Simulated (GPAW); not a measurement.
## A GW chain in GPAW: CsBr (Pm-3m)

How does a plane-wave GW calculation on CsBr (Pm-3m) run from the first input to the gap?

Main program and level: GPAW 26.7.0; LDA and many-body steps on it, plane waves.

This is a report of a sequence of runs, with most program output left out.

The database entry behind the starting cell differs from later determinations by our own check (0.1 to 0.3 % short, probably kX units), so it need not match the best structure at ambient conditions.

## Step 1: The structure

The structure is cubic, space group Pm-3m (No. 221). The conventional cell has a = 4.286 Å, b = 4.286 Å, c = 4.286 Å, α = 90.00°, β = 90.00°, γ = 90.00°. Cs has 8 Br at 3.71 Å nearest. Br has 8 Cs at 3.71 Å nearest. Farther neighbours and most contacts between anions are not listed.

Structure file:

```cif
data_structure
_symmetry_space_group_name_H-M 'Pm-3m'
_symmetry_Int_Tables_number 221
_cell_length_a 4.2860
_cell_length_b 4.2860
_cell_length_c 4.2860
_cell_angle_alpha 90.000
_cell_angle_beta 90.000
_cell_angle_gamma 90.000
_cell_volume 78.73
loop_
_atom_site_label
_atom_site_type_symbol
_atom_site_symmetry_multiplicity
_atom_site_Wyckoff_symbol
_atom_site_fract_x
_atom_site_fract_y
_atom_site_fract_z
_atom_site_occupancy
Cs1 Cs 1 a 0.00000 0.00000 0.00000 1
Br1 Br 1 b 0.50000 0.50000 0.50000 1
```

The cell and positions come from the Crystallography Open Database and are kept as given unless a step says otherwise. Spin-orbit coupling is left out unless a step names it.

## Step 2: Ground state

This step: GPAW 26.7.0; DFT, LDA, plane waves, PAW.

The ground-state density comes first.

Input file run.py:

```python
import json
import numpy as np
from gpaw.mpi import world
from ase import Atoms
from gpaw import GPAW, PW, FermiDirac

atoms = Atoms(['Cs', 'Br'],
    cell=[[4.2860000000, 0.0000000000, 0.0000000000],
      [0.0000000000, 4.2860000000, 0.0000000000],
      [0.0000000000, 0.0000000000, 4.2860000000]],
    scaled_positions=[[0.0000000000, 0.0000000000, 0.0000000000],
      [0.5000000000, 0.5000000000, 0.5000000000]],
    pbc=(True, True, True))
calc = GPAW(mode=PW(450),
    xc='LDA',
    kpts={'size': (6, 6, 6), 'gamma': True},
    occupations=FermiDirac(0.001),
    nbands=-7,
    convergence={'density': 1e-6, 'bands': -3},
    maxiter=100,
    txt='gs.txt')
atoms.calc = calc
res = {'energy': atoms.get_potential_energy()}
kpts = calc.get_ibz_k_points()
res['kpts'] = kpts
res['eigenvalues'] = [calc.get_eigenvalues(kpt=k) for k in range(len(kpts))]
res['n_electrons'] = calc.get_number_of_electrons()
calc.write('gs.gpw')

if world.rank == 0:
    with open('result.json', 'w') as f:
        json.dump(res, f, default=lambda x: x.tolist())
```

The run is started by

```
> mpirun -n 4 gpaw python run.py
```

It took 3.7 s on 4 MPI ranks of Intel Xeon 6975P-C (Granite Rapids), shared host; peak memory 0.57 GiB.

This step gave:

```
total energy               : -6.725 eV
gap                        : 4.136 eV
k of the valence top       : 0, 0, 0
k of the conduction bottom : 0, 0, 0
least direct gap           : 4.136 eV
```

The gap is direct, at Γ.

## Step 3: Empty states on the mesh, 4×4×4 mesh, 371 bands

The sums over transitions need many empty states on a uniform mesh; this step solves for them.

Input file run.py:

```python
import json
import numpy as np
from gpaw.mpi import world
from gpaw import GPAW

calc = GPAW('gs.gpw').fixed_density(kpts={'size': (4, 4, 4), 'gamma': True},
    parallel={'domain': 1, 'band': 1},
    txt='nscf.txt')
calc.diagonalize_full_hamiltonian(nbands=371)
calc.write('full.gpw', mode='all')
res = {}
kpts = calc.get_ibz_k_points()
res['kpts'] = kpts
res['eigenvalues'] = [calc.get_eigenvalues(kpt=k) for k in range(len(kpts))]
res['n_electrons'] = calc.get_number_of_electrons()

if world.rank == 0:
    with open('result.json', 'w') as f:
        json.dump(res, f, default=lambda x: x.tolist())
```

The run is started by

```
> mpirun -n 4 gpaw python run.py
```

Elapsed: 10 s, on 4 MPI ranks; peak memory 1.6 GiB; 40 s of CPU time.

This step gave:

- gap: 4.136 eV
- k of the valence top: 0, 0, 0
- k of the conduction bottom: 0, 0, 0
- least direct gap: 4.136 eV
- k points computed: 10
- lowest point of the top converged band, above the valence top: 153.0536 eV

On this mesh the gap is 4.136 eV.

## Step 4: Screening and self-energy, 4×4×4 mesh, 168 bands, screening to 96 eV

G0W0 replaces the xc potential by the self-energy, built once from these orbitals. Only a window of levels is corrected, while the sums run over the empty bands that the input names.

This step: G0W0 on LDA, plane waves, PAW.

Input file run.py:

```python
import json
import numpy as np
from gpaw.mpi import world
from gpaw.response.g0w0 import G0W0

gw = G0W0('full.gpw',
    filename='gw',
    kpts=[0],
    bands=(6, 10),
    ecut=96,
    nbands=168,
    integrate_gamma='WS',
    ppa=True)
gw.calculate()
res = {mode: {k: v for k, v in r.items() if k != 'sigma_eskwn'}
       for mode, r in gw.all_results.items()}

if world.rank == 0:
    with open('result.json', 'w') as f:
        json.dump(res, f, default=lambda x: x.tolist())
```

The run is started by

```
> mpirun -n 4 gpaw python run.py
```

Elapsed: 25 s, on 4 MPI ranks; peak memory 1.2 GiB.

Numbers from this step:

- G0W0 gap on the points computed: 6.500 eV
- least direct G0W0 gap on the computed points: 6.500 eV
- Z at the valence top: 0.8073
- Z at the conduction bottom: 0.8588
- starting gap on the mesh: 4.136 eV
- k of the valence top: 0, 0, 0
- k of the conduction bottom: 0, 0, 0

The gap on the mesh goes from 4.14 eV to 6.50 eV, a correction of +2.36 eV.

Limits: finite bands, cutoff and mesh; no spin-orbit coupling. v1 is the top filled band, c1 the lowest empty one. Levels before and after the correction, in eV, zero at the valence-band top of each column:

```
           conduction bottom  valence top
Kohn-Sham               4.14         0.00
     G0W0               6.50         0.00
```

```
             level  energy (eV)
Kohn-Sham  Γ v2-v1        0.000
Kohn-Sham     Γ c1        4.136
Kohn-Sham     Γ c2        4.689
     G0W0  Γ v2-v1        0.000
     G0W0     Γ c1        6.500
     G0W0     Γ c2        6.964
```

## Step 5: Where the time went

Times are wall times on 4 MPI ranks of Intel Xeon 6975P-C (Granite Rapids), shared host, good to a factor of about two.

```
                     step   time  share  memory (GiB)
             ground state  3.7 s    9 %          0.57
 empty states on the mesh   10 s   26 %           1.6
screening and self-energy   25 s   64 %           1.2
```

## Step 6: Summary of results

```json
{
  "LDA gap": "4.14 eV, direct",
  "G0W0 gap on the mesh": "6.50 eV",
  "GW settings": "4×4×4 mesh, 168 bands, screening to 96 eV, Godby-Needs plasmon pole",
  "known limits": "not at the basis limit; no spin-orbit coupling"
}
```

In words: G0W0 moves the gap on the mesh from 4.14 eV to 6.50 eV (+2.36 eV), with Z of 0.81 and 0.86 at the edges. Only 1 of the mesh's irreducible points was corrected, so a valley elsewhere could overtake. The dearest step here is «screening and self-energy». Bands and cutoff are finite, so the gap is not at the basis limit. The miss can reach some tenths of an eV and take either sign; the mesh is an error of its own. These stock PAW sets were not made for GW; the filled d or f shell of Br lies in the frozen core, which bears on start and correction. In the G0W0 run levels were corrected at 1 k point alone, so a gap called «on the mesh» is the least over those, and an edge elsewhere would be missed. The many-body steps are scalar-relativistic: spin-orbit coupling is not in them.

[Paths, hosts, dates, memory and timing lines, banners, echoed tables and standing remarks are left out of the program output.]

[Logs are printed without paths, hosts, clocks, repeated set-up lines and the standing remarks that a program may print on its own settings, such as how far it seeks lower states.]

[Runs of the session that timed out or met a known fault of the program may be left out.]

[Hosts, paths, dates, database ids (printed as entryN), source tags and the programs' standing remarks are cut or masked in the printed files.]
